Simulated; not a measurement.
**Collinear magnetic orders of EuClF**

A self-consistent run ends on one state, which hangs on the start. Several orders of EuClF are therefore started and their energies compared.

Main program and level: unnamed code; LDA with U = 7.8 eV on Eu f; plane-wave spin-polarised DFT, collinear, default PAW files, self-consistent single point.

## (1) Set-up

The structure is tetragonal, space group P4/nmm (No. 129). Conventional cell: a = 4.084 Å, b = 4.084 Å, c = 6.979 Å, α = 90.00°, β = 90.00°, γ = 90.00°. Nearest to Eu lie 4 F at 2.50 Å and 6 Cl at 3.06 to 3.91 Å. Cl has 6 Eu at 3.06 to 3.91 Å nearest. Nearest to F lie 4 Eu at 2.50 Å. Farther neighbours and most contacts between anions are not listed.

## (2) Run 1 (ferro ++)

The first start has every moment pointing the same way.

input.yaml reads:

```yaml
crystal:
  lattice:
    - [4.08367072, 0.0, 0.0]
    - [0.0, 4.08367072, 0.0]
    - [0.0, 0.0, 6.97853229]
  atoms:
    - { symbol: Eu, position: [0.0, 0.5, 0.79401802], spin: 7.0 }
    - { symbol: Eu, position: [0.5, 0.0, 0.20598198], spin: 7.0 }
    - { symbol: Cl, position: [0.0, 0.5, 0.35500378] }
    - { symbol: Cl, position: [0.5, 0.0, 0.64499622] }
    - { symbol: F, position: [0.0, 0.0, 0.0] }
    - { symbol: F, position: [0.5, 0.5, 0.0] }
magnetization:
  spin_polarized: true
kpoints:
  mp_grid: { grid: [6, 6, 4] }
hamiltonian:
  xc: lda
  hubbard:
    sites: [{ species: Eu, l: f, u_eff: 7.8 }]
    projectors: ortho-atomic
scf:
  occupations: { method: fermi_dirac, width: 0.05 }
  lower_state_search: "off"
checkpoint:
  write: ground.run
  compress: false
  write_wavefunctions: false
  write_every: 100000
```

Started as:

```bash
$ dft run input.yaml --threads 4 --pin off --max-ram 8192MiB --backend cpu --events-out ev --progress --plain --runs-dir out
```

Numbers of over 12 decimals in the logs are rounded to 6 here.

Log:

```text
Engine: dft, aarch64-unknown-linux-gnu
Pseudopotentials: kind: paw
Pseudopotential: Eu, paw, valence charge 17, recommended cutoff 420 eV (normal), Eu.paw
Pseudopotential: Cl, paw, valence charge 7, recommended cutoff 420 eV (normal), Cl.paw
Pseudopotential: F, paw, valence charge 7, recommended cutoff 420 eV (normal), F.paw
Functional definition: SPW92
  exchange = slater_x
  correlation = pw_c
Crystal: 6 atoms, lattice volume = 116.377 Å³
Basis set: ecut = 420 eV, 2303 PW (Γ)
Bands: 46, of which v1, the nominal top of the filled ones, is band 31 counted from 1 (30 counted from 0)
Symmetry: 16 space group operations
Space group: P4/nmm (ITA 129), of the structure as read, at distance tolerance 4.9e-5 Å
Magnetic group: BNS 129.411 (UNI 1071), of the structure as read, at distance tolerance 4.9e-5 Å
k-points: 30 of 144
Non-local potential: Eu, projectors of the file, l = 0: 3, l = 1: 2, l = 2: 2, l = 3: 3
Non-local potential: Cl, projectors of the file, l = 0: 2, l = 1: 2, l = 2: 2
Non-local potential: F, projectors of the file, l = 0: 2, l = 1: 2, l = 2: 1
PAW form: soft (Blöchl's): semilocal exchange-correlation on the pseudo side does not see the compensation charge
PAW frozen core: Eu, regenerated for the run's functional, and the local potential with it (the file was generated under x = pbe(κ = 0.804, μ = 0.219515), c = pbe(β = 0.066725))
PAW frozen core: Cl, regenerated for the run's functional, and the local potential with it (the file was generated under x = pbe(κ = 0.804, μ = 0.219515), c = pbe(β = 0.066725))
PAW frozen core: F, regenerated for the run's functional, and the local potential with it (the file was generated under x = pbe(κ = 0.804, μ = 0.219515), c = pbe(β = 0.066725))
PAW one-centre angular grid: Eu, 590 points (default); XC on 64 Gauss nodes
PAW one-centre angular grid: Cl, 110 points (default); XC on 64 Gauss nodes
PAW one-centre angular grid: F, 110 points (default); XC on 64 Gauss nodes
Initial density: superposition of atomic densities (chi_scale 0.1, normalization cell, long waves kept whole (reshape's long-wave potential 1.12 eV rms))
Starting moments: Σ|m| = 14 μB on 2 of 6 sites
Initial wavefunctions: pseudopotential atomic-orbital guess
Functional: x = slater, c = lda
SCF iter   1: F=—  HF=-20818.082066 eV  |F-HF|=—  |Δ(HF+E_count)|=         —  Δρ=2.76e-1 (↑2.76e-1 ↓2.03e-1)  dr2=8.87e0  dr2_m=6.08e1  M=14.000 μB ∫|m|=14.456 μB  β_m=1.00  ethr=3.10e-3  ⟨swp⟩=6.2  Hψ=10675  notcnv=0
preconditioner: auto → Resta (q_TF=auto, 2.456 Å⁻¹)  ε∞=4.2  [insulator: Δε(μ)=4.608 eV  Ē_g=14.744 eV  σ=0.050 eV  W_gap=1.00  n_scr=36 (ndim 8)  ℏωp=26.2 eV  f_vac=0.000  D(μ)=0.00/eV (n_scr^D=0)  ε∞_Penn≈4.2]
spin=Collinear: Resta preconditioning applied to the charge; magnetization (m = ρ↑ − ρ↓) channel mixes plain (no charge-response kernel on spin).
SCF iter   2: F=—  HF=-20803.427782 eV  |F-HF|=—  |Δ(HF+E_count)|=    1.47e1  Δρ=5.09e-2 (↑5.09e-2 ↓2.06e-2)  dr2=2.64e0  dr2_m=1.13e0  M=14.000 μB ∫|m|=14.263 μB  β_m=1.00  ethr=3.10e-3  ⟨swp⟩=4.2  Hψ=7229  notcnv=0  defer=305
SCF iter   3: F=—  HF=-20808.874209 eV  |F-HF|=—  |Δ(HF+E_count)|=    5.45e0  Δρ=1.05e-2 (↑1.05e-2 ↓6.01e-3)  dr2=3.49e-1  dr2_m=1.83e-2  M=14.000 μB ∫|m|=14.206 μB  β_m=1.00  ethr=3.10e-3  ⟨swp⟩=5.0  Hψ=7298  notcnv=0  defer=311
SCF iter   4: F=—  HF=-20814.032894 eV  |F-HF|=—  |Δ(HF+E_count)|=    5.16e0  Δρ=5.02e-3 (↑5.02e-3 ↓4.80e-3)  dr2=6.15e-2  dr2_m=9.58e-3  M=14.000 μB ∫|m|=14.194 μB  β_m=0.30  ethr=5.62e-4  ⟨swp⟩=4.6  Hψ=6219  notcnv=0  defer=311
SCF iter   5: F=—  HF=-20817.812709 eV  |F-HF|=—  |Δ(HF+E_count)|=    3.78e0  Δρ=4.78e-3 (↑2.27e-3 ↓4.78e-3)  dr2=9.28e-3  dr2_m=1.25e-2  M=14.000 μB ∫|m|=14.179 μB  β_m=0.30  ethr=9.91e-5  ⟨swp⟩=3.6  Hψ=5648  notcnv=0  defer=310
Mixer restart at iter 5: flushing history
spin-set hold released at iteration 5 (site moments contracting): the magnetisation degrees of freedom join the quasi-Newton model from the next iteration; the mixer history was flushed
SCF iter   6: F=—  HF=-20819.019910 eV  |F-HF|=—  |Δ(HF+E_count)|=    1.21e0  Δρ=4.59e-3 (↑3.02e-3 ↓4.59e-3)  dr2=3.57e-3  dr2_m=1.52e-2  M=14.000 μB ∫|m|=14.170 μB  β_m=0.62  ethr=1.50e-5  ⟨swp⟩=3.5  Hψ=5191  notcnv=0  defer=310
SCF iter   7: F=—  HF=-20820.055169 eV  |F-HF|=—  |Δ(HF+E_count)|=    1.04e0  Δρ=1.48e-3 (↑1.42e-3 ↓1.48e-3)  dr2=5.16e-4  dr2_m=2.06e-3  M=14.000 μB ∫|m|=14.159 μB  β_m=0.70  ethr=5.75e-6  ⟨swp⟩=4.5  Hψ=6448  notcnv=0  defer=310
SCF iter   8: F=—  HF=-20820.058177 eV  |F-HF|=—  |Δ(HF+E_count)|=   3.01e-3  Δρ=9.46e-4 (↑9.46e-4 ↓4.89e-4)  dr2=5.78e-4  dr2_m=3.95e-4  M=14.000 μB ∫|m|=14.158 μB  β_m=0.72  ethr=8.32e-7  ⟨swp⟩=2.8  Hψ=4944  notcnv=0  defer=311
SCF iter   9: F=—  HF=-20820.058095 eV  |F-HF|=—  |Δ(HF+E_count)|=   8.14e-5  Δρ=2.02e-4 (↑1.65e-4 ↓2.02e-4)  dr2=8.35e-5  dr2_m=5.99e-6  M=14.000 μB ∫|m|=14.159 μB  β_m=0.66  ethr=8.32e-7  ⟨swp⟩=2.3  Hψ=5035  notcnv=0  defer=311
SCF iter  10: F=—  HF=-20820.058066 eV  |F-HF|=—  |Δ(HF+E_count)|=   2.96e-5  Δρ=3.75e-5 (↑3.09e-5 ↓3.75e-5)  dr2=3.85e-6  dr2_m=1.68e-7  M=14.000 μB ∫|m|=14.159 μB  β_m=0.79  ethr=1.35e-7  ⟨swp⟩=2.0  Hψ=4097  notcnv=0  defer=311
SCF iter  11: F=—  HF=-20820.058065 eV  |F-HF|=—  |Δ(HF+E_count)|=   8.35e-7  Δρ=1.25e-5 (↑1.25e-5 ↓1.12e-5)  dr2=4.68e-7  dr2_m=2.35e-8  M=14.000 μB ∫|m|=14.159 μB  β_m=0.77  ethr=6.20e-9  ⟨swp⟩=2.1  Hψ=4002  notcnv=0  defer=311
SCF iter  12: F=-20820.058065 eV  HF=-20820.058065 eV  |F-HF|=2.62e-8  |Δ(HF+E_count)|=   9.37e-8  Δρ=3.48e-6 (↑3.48e-6 ↓3.26e-6)  dr2=4.18e-8  dr2_m=5.07e-10  M=14.000 μB ∫|m|=14.159 μB  ethr=1.61e-10  ⟨swp⟩=16.3  Hψ=15635  notcnv=0
SCF 1 converged in 12 iterations: F = -20820.058065 eV  dr2 = 4.18e-8
  greatest PAW one-centre occupation: 1.000 electrons in one spin orbital (limit 2), on the Eu atom at site 1 (counted from 0), in its partial waves of l = 0
SCF converged after 12 iterations
Magnetization: 14.0000 μB (38.0000 up, 24.0000 down)
Absolute magnetization: 14.1586 μB (∫|ρ↑−ρ↓|, with the PAW one-centre terms)
Spin contamination: 0.0110 ħ² per cell (⟨S²⟩ above its minimum at these occupations)
Per-site moments (μB) at R_I (Å): [(6.764057, 1.030041), (6.764057, 1.030041), (-0.014816, 1.263766), (-0.014816, 1.263766), (-0.00920416, 1.030041), (-0.00920416, 1.030041)]
Free energy (F): -20820.058065 eV
Harris-Foulkes:  -20820.058065 eV  (|F-HF|=2.62e-8)
Internal energy: -20820.058065 eV  (E = F + TS)
E sigma→0 (E₀):  -20820.058065 eV
Fermi energy:    9.471490 eV
--- Per-component energies (eV) ---
  E_band       = -94.403578
  E_kinetic    = 1428.888461
  E_local      = -5900.346465  (includes V_loc(G=0)·N_el)
  E_nonlocal   = 1197.154102
  E_hartree    = 2341.330231
  E_xc         = -716.788529
  E_vxc        = -846.861079  (∫ρ·V_xc dr)
  E_hubbard    = 0.284012  (on-site DFT+U / exact-exchange correction)
  E_vhub       = -53.975981  (the Hubbard potential's part of the band-sum identity)
  E_paw        = -14016.234149  (= ΣΔE_a)
  E_vpaw       = -601.918056  (= ΣTr[D̂ρ^β])
  E_aug_tail   = 0.004274  (compensation charges beyond the density's cutoff)
  E_ewald      = -5157.227265
  E_core_change = 2.877264  (= ΣΔE_core)
  E_smearing   = -0.000000  (= −TS)
  E_closure    = -0.000000  (closes the sum)
  Σ components = -20820.058065   (vs F -20820.058065, Δ=0.00e0)
Occupation matrices written to <dir>
```

Wall time 10 s (4 threads of Arm Neoverse V1, shared host); peak memory 0.67 GiB; 33 s of CPU time.

In the SCF lines HF is the Harris–Foulkes energy and dr2 the Hartree energy of the density residual, in eV; the loop may stop once dr2 is under the threshold and the program's other checks hold. Hψ counts applications of the Hamiltonian.

Site moment by atom:

```csv
atom,site moment (μB)
Eu1,6.76
Eu2,6.76
Cl3,-0.01
Cl4,-0.01
F5,-0.01
F6,-0.01
```

The run ends ferromagnetic, with moments up to 6.76 μB.

## (3) Run 2 (antiferro q=(1/2,1/2,0) +−+−)

Wavevectors q are in fractions of the reciprocal vectors of the first cell as typed.

Opposed moments come next; the k mesh has the same density, so that energies compare.

The cell is doubled to 12 atoms to hold this order.

input.yaml, the sections that differ from step 2:

```yaml
crystal:
  lattice:
    - [8.16734144, 0.0, 0.0]
    - [4.08367072, 4.08367072, 0.0]
    - [0.0, 0.0, 6.97853229]
  atoms:
    - { symbol: Eu, position: [0.75, 0.5, 0.79401802], spin: 7.0 }
    - { symbol: Eu, position: [0.25, 0.5, 0.79401802], spin: -7.0 }
    - { symbol: Eu, position: [0.25, 0.0, 0.20598198], spin: 7.0 }
    - { symbol: Eu, position: [0.75, 0.0, 0.20598198], spin: -7.0 }
    - { symbol: Cl, position: [0.75, 0.5, 0.35500378] }
    - { symbol: Cl, position: [0.25, 0.5, 0.35500378] }
    - { symbol: Cl, position: [0.25, 0.0, 0.64499622] }
    - { symbol: Cl, position: [0.75, 0.0, 0.64499622] }
    - { symbol: F, position: [0.0, 0.0, 0.0] }
    - { symbol: F, position: [0.5, 0.0, 0.0] }
    - { symbol: F, position: [0.0, 0.5, 0.0] }
    - { symbol: F, position: [0.5, 0.5, 0.0] }
kpoints:
  mp_grid: { grid: [3, 6, 4] }
# magnetization, hamiltonian, scf, checkpoint: as in step 2
```

Log:

```text
[...]
Crystal: 12 atoms, lattice volume = 232.753 Å³
Basis set: ecut = 420 eV, 4587 PW (Γ)
Bands: 92, of which v1, the nominal top of the filled ones, is band 62 counted from 1 (61 counted from 0)
Symmetry: 8 space group operations
[...]
k-points: 24 of 72
[...]
Starting moments: Σ|m| = 28 μB on 4 of 12 sites
Starting magnetic order: antiferromagnet; a translation exchanges its spin sublattices: spin-degenerate at every k-point
[...]
SCF iter   1: F=—  HF=-41636.571776 eV  |F-HF|=—  |Δ(HF+E_count)|=         —  Δρ=2.43e-1 (↑2.43e-1 ↓2.43e-1)  dr2=1.78e1  dr2_m=1.21e2  M=0.000 μB ∫|m|=28.591 μB  β_m=1.00  ethr=3.10e-3  ⟨swp⟩=6.0  Hψ=8866  notcnv=0  defer=2
[...]
SCF iter  14: F=-41640.115817 eV  HF=-41640.115817 eV  |F-HF|=1.60e-10  |Δ(HF+E_count)|=  2.26e-10  Δρ=2.09e-7 (↑2.09e-7 ↓2.09e-7)  dr2=4.86e-10  dr2_m=6.24e-12  M=0.000 μB ∫|m|=28.198 μB  ethr=5.90e-12  ⟨swp⟩=1.8  Hψ=5287  notcnv=0
SCF 1 converged in 14 iterations: F = -41640.115817 eV  dr2 = 4.86e-10
[...]
SCF converged after 14 iterations
an eigenvalue changed by more than its tolerance at an iteration that met the thresholds in force, so the SCF went on 1 time: the last check found none over its tolerance
Magnetization: 0.0000 μB (62.0000 up, 62.0000 down)
Absolute magnetization: 28.1993 μB (∫|ρ↑−ρ↓|, with the PAW one-centre terms)
[...]
Per-site moments (μB) at R_I (Å): [(6.763667, 1.030041), (-6.763667, 1.030041), (6.763667, 1.030041), (-6.763667, 1.030041), (-0.00345814, 1.263766), (0.00345814, 1.263766), (-0.00345814, 1.263766), (0.00345814, 1.263766), (2.0518997749424865e-16, 1.030041), (-4.8801349523394e-16, 1.030041), (3.0024975376118806e-16, 1.030041), (-2.647821333065391e-16, 1.030041)]
Free energy (F): -41640.115817 eV
[...]
Internal energy: -41640.115817 eV  (E = F + TS)
E sigma→0 (E₀):  -41640.115817 eV
Fermi energy:    9.519737 eV
[...]
Occupation matrices written to <dir>
```

Run time: 20 s. Hardware: 4 threads; peak memory 1.5 GiB.

Site moment by atom:

```csv
atom,site moment (μB)
Eu1,6.76
Eu2,-6.76
Eu3,6.76
Eu4,-6.76
Cl5,0.00
Cl6,0.00
Cl7,0.00
Cl8,0.00
F9,0.00
F10,0.00
F11,0.00
F12,0.00
```

The run ends antiferromagnetic, with moments up to 6.76 μB.

## (4) Run 3 (antiferro q=(0,0,1/2) +−−+)

The density is converged from the given moments; the state reached depends on that start.

This order needs a doubled cell of 12 atoms.

This run holds the same structure in another cell (a 8.167 → 4.084 Å, b 5.775 → 4.084 Å, c 6.979 → 13.957 Å, γ 45.0 → 90.0°).

input.yaml, the sections that differ from step 3:

```yaml
crystal:
  lattice:
    - [4.08367072, 0.0, 0.0]
    - [0.0, 4.08367072, 0.0]
    - [0.0, 0.0, 13.95706458]
  atoms:
    - { symbol: Eu, position: [0.0, 0.5, 0.39700901], spin: 7.0 }
    - { symbol: Eu, position: [0.0, 0.5, 0.89700901], spin: -7.0 }
    - { symbol: Eu, position: [0.5, 0.0, 0.10299099], spin: -7.0 }
    - { symbol: Eu, position: [0.5, 0.0, 0.60299099], spin: 7.0 }
    - { symbol: Cl, position: [0.0, 0.5, 0.17750189] }
    - { symbol: Cl, position: [0.0, 0.5, 0.67750189] }
    - { symbol: Cl, position: [0.5, 0.0, 0.32249811] }
    - { symbol: Cl, position: [0.5, 0.0, 0.82249811] }
    - { symbol: F, position: [0.0, 0.0, 0.0] }
    - { symbol: F, position: [0.0, 0.0, 0.5] }
    - { symbol: F, position: [0.5, 0.5, 0.0] }
    - { symbol: F, position: [0.5, 0.5, 0.5] }
kpoints:
  mp_grid: { grid: [6, 6, 2] }
# magnetization, hamiltonian, scf, checkpoint: as in step 3
```

Log:

```text
[...]
Crystal: 12 atoms, lattice volume = 232.753 Å³
Basis set: ecut = 420 eV, 4567 PW (Γ)
Bands: 92, of which v1, the nominal top of the filled ones, is band 62 counted from 1 (61 counted from 0)
Symmetry: 16 space group operations
[...]
k-points: 20 of 72
[...]
Starting moments: Σ|m| = 28 μB on 4 of 12 sites
[...]
Free energy (F): -41640.115166 eV
[...]
Internal energy: -41640.115166 eV  (E = F + TS)
E sigma→0 (E₀):  -41640.115166 eV
Fermi energy:    9.506026 eV
[...]
Occupation matrices written to <dir>
[key lines of the parts left out:]
SCF converged after 13 iterations
Magnetization: 0.0000 μB (62.0000 up, 62.0000 down)
```

Wall time 11 s (4 threads); peak memory 1.3 GiB; 42 s of CPU time.

Site moment by atom:

```csv
atom,site moment (μB)
Eu1,6.76
Eu2,-6.76
Eu3,-6.76
Eu4,6.76
Cl5,0.01
Cl6,-0.01
Cl7,-0.01
Cl8,0.01
F9,0.01
F10,-0.01
F11,0.01
F12,-0.01
```

The run ends antiferromagnetic, with moments up to 6.76 μB, 0.0803 meV an atom above the first run in free energy.

(Part 1 of 2 ends here.)

[Logs and program files are shortened in this print: banners, set-up blocks, solver, clock and traceback lines can be left out without a mark of their own.]

[Logs are printed without paths, hosts, clocks, repeated set-up lines and the standing remarks that a program may print on its own settings, such as how far it seeks lower states.]

[Hosts, paths, dates, database ids (printed as entryN), source tags and the programs' standing remarks are cut or masked in the printed files.]

[Where a cell is said to come from a database of computed structures, the database is the Materials Project.]
